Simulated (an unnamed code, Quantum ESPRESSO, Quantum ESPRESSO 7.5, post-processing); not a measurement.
# Zn(0001), 4 layers: capacitance across a vacuum gap

Aim: potential against charge for Zn(0001), 4 layers facing a metal electrode, and the capacitance that follows.

Program: Quantum ESPRESSO 7.5. Level of theory: plane-wave DFT, PBEsol, GBRV ultrasoft pseudopotentials (geometry by the unnamed code with PAW datasets; geometry under PBE). Results are calculated unless marked as measured.

**Measured values to reproduce.**

“Anisotropic work function of elemental crystals” (2019, arxiv:1902.07811) quotes from earlier work for Zn (polycrystalline sample, no single face): work function, loosely compared (polycrystalline sample, no single face) 4.33 eV.

This is a report of a sequence of runs, with most program output left out.

### 1. Starting point

The cell holds 4 atoms: 4 Zn. Its edges and angles: a = 2.660 Å, b = 2.660 Å, c = 22.405 Å, α = 90.0°, β = 90.0°, γ = 60.0°. It derives from Zn. Vacuum lies along c.

### 2. Relaxation with the unnamed code

The geometry comes first, from a plane-wave PAW code, so that the later runs on this slab share one structure.

input.yaml reads:

```yaml
crystal:
  lattice:
    - [2.66, 0.0, 0.0]
    - [1.33, 2.3036275741, 0.0]
    - [0.0, 0.0, 22.40544]
  atoms:
    - { symbol: Zn, position: [0.6666666667, 0.6666666667, 0.3347401345] }
    - { symbol: Zn, position: [0.0, 0.0, 0.4449133782] }
    - { symbol: Zn, position: [0.6666666667, 0.6666666667, 0.5550866218] }
    - { symbol: Zn, position: [0.0, 0.0, 0.6652598655] }
kpoints:
  mp_grid: { grid: [12, 12, 1] }
hamiltonian:
  xc: pbe
scf:
  occupations: { method: fermi_dirac, width: 0.1 }
  convergence: { dr2_threshold: 1.0e-08 }
efield:
  axis: 3
  dipole_correction: true
  ramp_position: 0.97
  ramp_width: 0.04
relax:
  f_tol: 0.01
  constraints: [{ sites: [0, 1] }]
output:
  write_potential: true
  write_density: true
  volumetric_format: npy
```

Started as:

```sh
dft run input.yaml --threads 4 --pin off --max-ram 8192MiB --backend cpu --events-out ev --progress --plain --runs-dir out
```

It took 3.9 s on 4 threads of Arm Neoverse V2, shared host; peak memory 0.41 GiB; 15 s of CPU time.

Step by step:

```tsv
step	energy less that of the first step (eV)	largest force component (eV/Å)
1	0.0000	0.0281
2	-0.0003	0.0056
```

Forces are held to the 6 operations that the run works with; a distortion that breaks them can't arise in this run.

The atoms that moved most (Å):

```tsv
atom	dx	dy	dz	length
Zn4	0.000	0.000	0.018	0.018
```

The relaxed structure:

```xyz
4
Lattice="2.6600 0.0000 0.0000 1.3300 2.3036 0.0000 0.0000 0.0000 22.4054" Properties=species:S:1:pos:R:3
Zn    2.6600    1.5358    7.5000
Zn    0.0000    0.0000    9.9685
Zn    2.6600    1.5358   12.4380
Zn    0.0000    0.0000   14.9236
```

 Held were the atoms numbered 1 and 2; the forces quoted are those on the free ones.

This step gave:

| Property | Result |
| --- | --- |
| free energy | -13275.9110 eV |
| energy at zero smearing | -13275.8934 eV |
| smearing term TS | 0.03525 eV |
| Fermi energy | 2.812 eV |
| symmetry operations | 6 |
| work function of the upper face | 3.873 eV |
| work function of the lower face | 3.883 eV |
| dipole along the normal | 3.19e-4 e·Å |

### 3. Self-consistent run: charge -0.0184 e

ESM with bc3 puts vacuum below and a metal electrode at the cell's upper end, z = c/2, which holds the counter charge and sets the zero of potential. tot_charge counts missing electrons, so a negative value adds electrons. The energies and forces that the log prints for charged cells are not used here.

Level of this step: plane-wave DFT, PBEsol, GBRV ultrasoft pseudopotentials (Quantum ESPRESSO 7.5).

q0.in reads:

```
&control
  prefix = 'q0'
  outdir = './out'
  pseudo_dir = './pseudo'
  calculation = 'scf'
  tprnfor = .true.
/
&system
  ibrav = 0
  nat = 4
  ntyp = 1
  ecutwfc = 40
  ecutrho = 200
  occupations = 'smearing'
  smearing = 'mv'
  degauss = 0.02
  assume_isolated = 'esm'
  esm_bc = 'bc3'
  tot_charge = -0.0184
/
&electrons
  conv_thr = 1e-08
  mixing_beta = 0.4
  electron_maxstep = 120
  mixing_mode = 'local-TF'
/
ATOMIC_SPECIES
  Zn  65.3800  zn_pbesol_v1.uspp.F.UPF
CELL_PARAMETERS angstrom
  2.66000000001928 0.00000000000000 0.00000000000000
  1.33000000000964 2.30362757408330 0.00000000000000
  0.00000000000000 0.00000000000000 22.40544000000000
ATOMIC_POSITIONS crystal
  Zn  0.666666666667 0.666666666667 -0.054085422213
  Zn  0.000000000000 0.000000000000 0.056087821487
  Zn  0.666666666667 0.666666666667 0.166305274629
  Zn  -0.000000000000 0.000000000000 0.277245511906
K_POINTS automatic
  12 12 1 0 0 0
```

Started as:

```sh
OMP_NUM_THREADS=1 mpirun -n 4 pw.x -nk 4 -in q0.in > q0.out
```

Read from the output:

```
Fermi energy                                                   : -2.086 eV
vacuum line at the lower end of the cell, over the Fermi level : 3.955 eV
slope of the potential above                                   : -0.5403 eV/Å
vacuum line at the upper end of the cell, over the Fermi level : 2.087 eV
```

Electrostatic potential energy of an electron; zero at the Fermi level. The potential energy, planar mean by z:

```tsv
z (Å)	potential energy, planar mean (eV)
-11.0	3.96
-10.5	3.95
-10.0	3.95
-9.5	3.95
-9.0	3.95
-8.5	3.95
-8.0	3.95
-7.5	3.95
-7.0	3.95
-6.5	3.95
-6.0	3.95
-5.5	3.95
-5.0	3.95
-4.5	3.94
-4.0	3.92
-3.5	3.84
-3.0	3.53
-2.5	2.35
-2.0	-1.98
-1.5	-12.8
-1.0	-13.9
-0.5	-3.80
0.0	0.614
0.5	-2.93
1.0	-13.4
1.5	-13.7
2.0	-3.22
2.5	0.537
3.0	-3.66
3.5	-14.0
4.0	-13.2
4.5	-2.61
5.0	0.663
5.5	-3.89
6.0	-13.9
6.5	-12.7
7.0	-1.97
7.5	2.26
8.0	3.29
8.5	3.40
9.0	3.24
9.5	3.00
10.0	2.74
10.5	2.47
11.0	2.20
```

Routines nest. By routine:

```tsv
routine	calls
PWSCF	1
electrons	1
c_bands	22
cegterg	110
h_psi	926
fftw	36118
vloc_psi	926
sum_band	22
mix_rho	22
ffts	2504
calbec	1056
cdiaghg	916
h_psi:calbec	926
add_vuspsi	926
```

The run needed 21 iterations to bring the estimated error under 1e-08 Ry.

Inside the slab this potential holds the local part of the pseudopotentials, which can be repulsive at the nuclei; only its value in the vacuum has a meaning of its own.

Gauss's law asks for a slope of 180.95 q/A = -0.543 eV/Å in the gap; the run gives -0.540.

### 4. SCF with pw.x: charge -0.0092 e

The charge is stepped; where the run before has converged, its density is the start.

q1.in, as its differences from the input of step 3:

```diff
@@ -1,3 +1,3 @@
 &control
-  prefix = 'q0'
+  prefix = 'q1'
   outdir = './out'
@@ -18,3 +18,3 @@
   esm_bc = 'bc3'
-  tot_charge = -0.0184
+  tot_charge = -0.0092
 /
@@ -25,2 +25,3 @@
   mixing_mode = 'local-TF'
+  startingpot = 'file'
 /
```

Started as:

```sh
cp -r out/q0.save out/q1.save
OMP_NUM_THREADS=1 mpirun -n 4 pw.x -nk 4 -in q1.in > q1.out
```

Numbers from this step:

```
Fermi energy                                                   : -3.012 eV
vacuum line at the lower end of the cell, over the Fermi level : 3.965 eV
slope of the potential above                                   : -0.2696 eV/Å
vacuum line at the upper end of the cell, over the Fermi level : 3.013 eV
```

The electrode's potential over the Fermi level goes from 2.087 to 3.013 eV, the far face's from 3.955 to 3.965 eV.

### 5. Ground state

q2.in, as its differences from the input of step 4:

```diff
@@ -1,3 +1,3 @@
 &control
-  prefix = 'q1'
+  prefix = 'q2'
   outdir = './out'
@@ -18,3 +18,3 @@
   esm_bc = 'bc3'
-  tot_charge = -0.0092
+  tot_charge = 0.0
 /
```

Started as:

```sh
cp -r out/q1.save out/q2.save
OMP_NUM_THREADS=1 mpirun -n 4 pw.x -nk 4 -in q2.in > q2.out
```

Read from the output:

```
Fermi energy                                                   : -3.957 eV
vacuum line at the lower end of the cell, over the Fermi level : 3.967 eV
slope of the potential above                                   : 0.001426 eV/Å
vacuum line at the upper end of the cell, over the Fermi level : 3.958 eV
```

The run needed 15 iterations to bring the estimated error under 1e-08 Ry.

The electrode's potential over the Fermi level goes from 3.013 to 3.958 eV, the far face's from 3.965 to 3.967 eV.

### 6. Ground state: charge 0.0092 e

q3.in, as its differences from the input of step 5:

```diff
@@ -1,3 +1,3 @@
 &control
-  prefix = 'q2'
+  prefix = 'q3'
   outdir = './out'
@@ -18,3 +18,3 @@
   esm_bc = 'bc3'
-  tot_charge = 0.0
+  tot_charge = 0.0092
 /
```

Started as:

```sh
cp -r out/q2.save out/q3.save
OMP_NUM_THREADS=1 mpirun -n 4 pw.x -nk 4 -in q3.in > q3.out
```

This step gave:

```
Fermi energy                                                   : -4.917 eV
vacuum line at the lower end of the cell, over the Fermi level : 3.987 eV
slope of the potential above                                   : 0.2726 eV/Å
vacuum line at the upper end of the cell, over the Fermi level : 4.917 eV
```

The electrode's potential over the Fermi level goes from 3.958 to 4.917 eV, the far face's from 3.967 to 3.987 eV.

### 7. Self-consistent run: charge 0.0184 e

q4.in, as its differences from the input of step 6:

```diff
@@ -1,3 +1,3 @@
 &control
-  prefix = 'q3'
+  prefix = 'q4'
   outdir = './out'
@@ -18,3 +18,3 @@
   esm_bc = 'bc3'
-  tot_charge = 0.0092
+  tot_charge = 0.0184
 /
```

Started as:

```sh
cp -r out/q3.save out/q4.save
OMP_NUM_THREADS=1 mpirun -n 4 pw.x -nk 4 -in q4.in > q4.out
```

This step gave:

| Property | Result |
| --- | --- |
| Fermi energy | -5.890 eV |
| vacuum line at the lower end of the cell, over the Fermi level | 3.988 eV |
| slope of the potential above | 0.5439 eV/Å |
| vacuum line at the upper end of the cell, over the Fermi level | 5.889 eV |

The electrode's potential over the Fermi level goes from 4.917 to 5.889 eV, the far face's from 3.987 to 3.988 eV.

### 8. Self-consistent run: charge 0.0368 e

q5.in, as its differences from the input of step 7:

```diff
@@ -1,3 +1,3 @@
 &control
-  prefix = 'q4'
+  prefix = 'q5'
   outdir = './out'
@@ -18,3 +18,3 @@
   esm_bc = 'bc3'
-  tot_charge = 0.0184
+  tot_charge = 0.0368
 /
```

Started as:

```sh
cp -r out/q4.save out/q5.save
OMP_NUM_THREADS=1 mpirun -n 4 pw.x -nk 4 -in q5.in > q5.out
```

This step gave:

* Fermi energy: -7.869 eV
* vacuum line at the lower end of the cell, over the Fermi level: 4.015 eV
* slope of the potential above: 1.087 eV/Å
* vacuum line at the upper end of the cell, over the Fermi level: 7.868 eV

The electrode's potential over the Fermi level goes from 5.889 to 7.868 eV, the far face's from 3.988 to 4.015 eV.

Gauss's law asks for a slope of 180.95 q/A = 1.087 eV/Å in the gap; the run gives 1.087.

Each curve counts from the Fermi level of its own run.

The potential energy (potential at -0.0184 e) oscillates, so the rows of the table below give means over windows of 2.57 Å about each position, cut where the curve ends. Its maxima inside the range that stand out by 2 % of the span (Å: eV): 0.0: 0.614, 2.5: 0.559, 5.0: 0.665, 8.4: 3.41. Its minima: -1.2: -15.2, 1.3: -15.5, 3.7: -15.5, 6.2: -15.3.

The runs together. Potential energy against z; means over each step:

```tsv
z (Å)	potential at -0.0184 e (eV)	potential at -0.0092 e (eV)	potential at 0 e (eV)	potential at 0.0092 e (eV)	potential at 0.0184 e (eV)	potential at 0.0368 e (eV)
-9.91	3.95	3.96	3.97	3.99	3.99	4.01
-7.34	3.95	3.96	3.97	3.99	3.99	4.01
-4.77	3.93	3.95	3.95	3.97	3.97	4.00
-2.20	-3.25	-3.24	-3.24	-3.23	-3.23	-3.21
0.37	-6.85	-6.85	-6.85	-6.84	-6.85	-6.84
2.94	-6.82	-6.81	-6.81	-6.81	-6.81	-6.80
5.51	-6.54	-6.54	-6.53	-6.52	-6.51	-6.49
8.08	2.08	2.24	2.41	2.58	2.76	3.15
10.65	2.61	3.28	3.95	4.65	5.36	6.80
```

### 9. Potential against charge, and the capacitance

This step gave:

```
mean capacitance (straight-line fit) : 2.495 μF/cm²
effective gap ε₀/C                   : 3.549 Å
```

Table of electrode's potential less the Fermi level by charge of the slab:

```tsv
charge of the slab (1e13 e/cm²)	electrode's potential less the Fermi level (eV)
-3.00	2.09
-1.50	3.01
0.00	3.96
1.50	4.92
3.00	5.89
6.01	7.87
```

Differential capacitance against charge of the slab:

```tsv
charge of the slab (1e13 e/cm²)	differential capacitance (μF/cm²)
-2.25	2.60
-0.75	2.55
0.75	2.51
2.25	2.47
4.50	2.43
```

### 10. Ground state: constant Fermi level -5.5 eV

GC-SCF turns the question round: the Fermi level is set (gcscf_mu, against the electrode) and the charge is found.

mu0.in, as its differences from the input of step 8:

```diff
@@ -1,3 +1,3 @@
 &control
-  prefix = 'q5'
+  prefix = 'mu0'
   outdir = './out'
@@ -18,10 +18,14 @@
   esm_bc = 'bc3'
-  tot_charge = 0.0368
+  lgcscf = .true.
+  gcscf_mu = -5.5
+  gcscf_conv_thr = 0.001
 /
 &electrons
-  conv_thr = 1e-08
-  mixing_beta = 0.4
-  electron_maxstep = 120
-  mixing_mode = 'local-TF'
-  startingpot = 'file'
+  conv_thr = 1e-09
+  mixing_beta = 0.2
+  electron_maxstep = 160
+  mixing_mode = 'TF'
+  diagonalization = 'rmm-davidson'
+  diago_rmm_conv = .false.
+  diago_full_acc = .true.
 /
```

Started as:

```sh
OMP_NUM_THREADS=1 mpirun -n 4 pw.x -nk 4 -in mu0.in > mu0.out
```

This step gave:

| Quantity | Value |
| --- | --- |
| Fermi energy | -5.500 eV |
| charge found by GC-SCF | 0.01474 e |
| vacuum line at the lower end of the cell, over the Fermi level | 3.983 eV |
| slope of the potential above | 0.4359 eV/Å |
| vacuum line at the upper end of the cell, over the Fermi level | 5.499 eV |

Electrostatic potential energy of an electron; zero at the Fermi level. The potential energy, planar mean by z:

```tsv
z (Å)	potential energy, planar mean (eV)
-11.0	3.98
-10.5	3.98
-10.0	3.98
-9.5	3.98
-9.0	3.98
-8.5	3.98
-8.0	3.98
-7.5	3.98
-7.0	3.98
-6.5	3.98
-6.0	3.98
-5.5	3.98
-5.0	3.98
-4.5	3.97
-4.0	3.95
-3.5	3.87
-3.0	3.55
-2.5	2.36
-2.0	-1.97
-1.5	-12.8
-1.0	-13.9
-0.5	-3.80
0.0	0.627
0.5	-2.92
1.0	-13.4
1.5	-13.7
2.0	-3.22
2.5	0.546
3.0	-3.66
3.5	-14.0
4.0	-13.2
4.5	-2.60
5.0	0.682
5.5	-3.86
6.0	-13.9
6.5	-12.6
7.0	-1.93
7.5	2.43
8.0	3.74
8.5	4.23
9.0	4.52
9.5	4.75
10.0	4.97
10.5	5.19
11.0	5.41
```

Gauss's law asks for a slope of 180.95 q/A = 0.435 eV/Å in the gap; the run gives 0.436.

### 11. SCF with pw.x: constant Fermi level -5.0 eV

mu1.in, as its differences from the input of step 10:

```diff
@@ -1,3 +1,3 @@
 &control
-  prefix = 'mu0'
+  prefix = 'mu1'
   outdir = './out'
@@ -19,3 +19,3 @@
   lgcscf = .true.
-  gcscf_mu = -5.5
+  gcscf_mu = -5.0
   gcscf_conv_thr = 0.001
```

Started as:

```sh
OMP_NUM_THREADS=1 mpirun -n 4 pw.x -nk 4 -in mu1.in > mu1.out
```

This step gave:

| Quantity | Value |
| --- | --- |
| Fermi energy | -5.000 eV |
| charge found by GC-SCF | 0.009987 e |
| vacuum line at the lower end of the cell, over the Fermi level | 3.985 eV |
| slope of the potential above | 0.2958 eV/Å |
| vacuum line at the upper end of the cell, over the Fermi level | 5.000 eV |

Gauss's law asks for a slope of 180.95 q/A = 0.295 eV/Å in the gap; the run gives 0.296.

### 12. Ground state: between two electrodes with a field of 0.002 Ry/bohr

bc2 puts electrodes at both ends of the cell; esm_efield times the cell length sets the bias between them, and the slab stays neutral.

bc2.in reads:

```
&control
  prefix = 'bc2'
  outdir = './out'
  pseudo_dir = './pseudo'
  calculation = 'scf'
  tprnfor = .true.
/
&system
  ibrav = 0
  nat = 4
  ntyp = 1
  ecutwfc = 40
  ecutrho = 200
  occupations = 'smearing'
  smearing = 'mv'
  degauss = 0.02
  assume_isolated = 'esm'
  esm_bc = 'bc2'
  esm_efield = 0.002
/
&electrons
  conv_thr = 1e-07
  mixing_beta = 0.4
  electron_maxstep = 120
  mixing_mode = 'local-TF'
/
ATOMIC_SPECIES
  Zn  65.3800  zn_pbesol_v1.uspp.F.UPF
CELL_PARAMETERS angstrom
  2.66000000001928 0.00000000000000 0.00000000000000
  1.33000000000964 2.30362757408330 0.00000000000000
  0.00000000000000 0.00000000000000 22.40544000000000
ATOMIC_POSITIONS crystal
  Zn  0.666666666667 0.666666666667 -0.165665467059
  Zn  0.000000000000 0.000000000000 -0.055492223359
  Zn  0.666666666667 0.666666666667 0.054725229783
  Zn  -0.000000000000 0.000000000000 0.165665467059
K_POINTS automatic
  12 12 1 0 0 0
```

Started as:

```sh
OMP_NUM_THREADS=1 mpirun -n 4 pw.x -nk 4 -in bc2.in > bc2.out
```

Read from the output:

```
Fermi energy                                                   : -3.391 eV
slope of the potential below                                   : -0.09565 eV/Å
vacuum line at the lower end of the cell, over the Fermi level : 4.543 eV
slope of the potential above                                   : -0.09542 eV/Å
vacuum line at the upper end of the cell, over the Fermi level : 3.391 eV
```

(Part 1 of 2 ends here.)

[Logs are printed without paths, hosts, clocks, repeated set-up lines and the standing remarks that a program may print on its own settings, such as how far it seeks lower states.]

[Hosts, paths, dates, database ids (printed as entryN), source tags and the programs' standing remarks are cut or masked in the printed files.]

[Maps of the electrostatic potential energy from the unnamed code leave out the sawtooth potential of an applied field or a dipole correction, so their vacuum need not be flat; planar profiles and work functions include it.]
